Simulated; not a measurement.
# Collinear magnetic orders of CrSe2

Aim: find out whether CrSe2 carries moments, and which collinear order costs least.

Program: an electronic-structure code. Level of theory: PBE with U = 3.5 eV on Cr d; plane-wave spin-polarised DFT, collinear, PAW, self-consistent single point; PAW set soft_1. Results are calculated unless marked as measured.

### 1. Set-up

Symmetry: P-3m1, No. 164, trigonal system. The conventional cell has a = 3.528 Å, b = 3.528 Å, c = 5.773 Å, α = 90.00°, β = 90.00°, γ = 120.00°. Cr has 6 Se at 2.49 Å nearest. Se has 3 Cr at 2.49 Å nearest. Farther neighbours and most contacts between anions are not listed.

### 2. Start 1: ferro +

A self-consistent run from these starting moments shows which magnetic state they lead to.

All moments start parallel, the simplest order.

Contents of input.yaml:

```yaml
crystal:
  lattice:
    - [3.5280658036, 0.0, 0.0]
    - [-1.7640329018, 3.0553946121, 0.0]
    - [0.0, 0.0, 5.7730268628]
  atoms:
    - { symbol: Cr, position: [0.0, 0.0, 0.0], spin: 3.0 }
    - { symbol: Se, position: [0.66666667, 0.33333333, 0.75285101] }
    - { symbol: Se, position: [0.33333333, 0.66666667, 0.24714899] }
magnetization:
  spin_polarized: true
kpoints:
  mp_grid: { grid: [8, 8, 4] }
hamiltonian:
  xc: pbe
  hubbard:
    sites: [{ species: Cr, l: d, u_eff: 3.5 }]
    projectors: ortho-atomic
  pseudopotentials: { kind: paw, paw: { folder: soft_1 } }
scf:
  occupations: { method: fermi_dirac, width: 0.05 }
checkpoint:
  write: ground.run
  compress: false
  write_wavefunctions: false
  write_every: 100000
```

Command:

```console
$ dft run input.yaml --threads 4 --pin off --max-ram 8192MiB --backend cpu --events-out ev --progress --plain --runs-dir out
```

Then come: start 2: antiferro q=(0,0,1/2) +−; run 3 (antiferro q=(0,1/2,0) +−); start 4: ferro +; energies of the orders; against a Heisenberg model. Settings of the main run: cutoff 420 eV, 8×8×4 k-mesh, Fermi-Dirac occupations, smearing width 0.05 eV, start orbitals atoms, PAW set soft 1.

Q: Predict the net moment a cell in that state.

Of the runs that finished, the antiferromagnetic state from the start «antiferro q=(0,0,1/2) +−» lies lowest, with moments up to 3.00 μB, 0.30 meV a magnetic atom below the next, a ferromagnetic state. The two lowest states lie so close that the mesh, the functional or spin–orbit coupling could swap them. The moments on Cr change by no more than 4 % between the orders, so they keep their size.

* lowest state found: antiferromagnetic (started as antiferro q=(0,0,1/2) +−)
* net moment a cell in that state: 0 μB
* next state: ferromagnetic, 0.302 meV a magnetic atom higher

A coupling run on the lowest state with moments reads a negative rotation (-8.4 meV a cell at q = (0.00, 0.00, 0.00) of its cell, a point of a coarse mesh), so another order, collinear or not, may lie lower; for orders in the ranking the self-consistent energies outweigh this reading. The couplings rank the orders otherwise than the self-consistent runs; why was not tested. These are free energies at a smearing of 0.05 eV; extrapolated to zero width the step to the next state is 0.193 meV a magnetic atom.

Measured cost of this study's runs, whether or not they are used above (PBE+U, spin-polarised, CrSe2, cutoff 420 eV), all on 4 threads of AMD EPYC 9R45 (Zen 5), shared host:

| run | atoms | k-mesh | runs | wall time |
| --- | --- | --- | --- | --- |
| SCF | 3 | 8×8×4 | 2 | 0.91 to 2 s each |
| SCF | 6 | 8×8×2 | 1 | 1.4 s |
| SCF | 6 | 8×4×4 | 1 | 3.5 s |
| SCF, exchange couplings and bands, from a saved state | 6 | 8×8×2 | 1 | 4.4 min |

Each time is that of one step. Some steps read the files of earlier runs, which need not all be listed here.

[Logs and program files are shortened in this print: banners, set-up blocks, solver, clock and traceback lines can be left out without a mark of their own.]

[Logs are printed without paths, hosts, clocks, repeated set-up lines and the standing remarks that a program may print on its own settings, such as how far it seeks lower states.]

[Hosts, paths, dates, database ids (printed as entryN), source tags and the programs' standing remarks are cut or masked in the printed files.]

[Where a cell is said to come from a database of computed structures, the database is the Materials Project.]
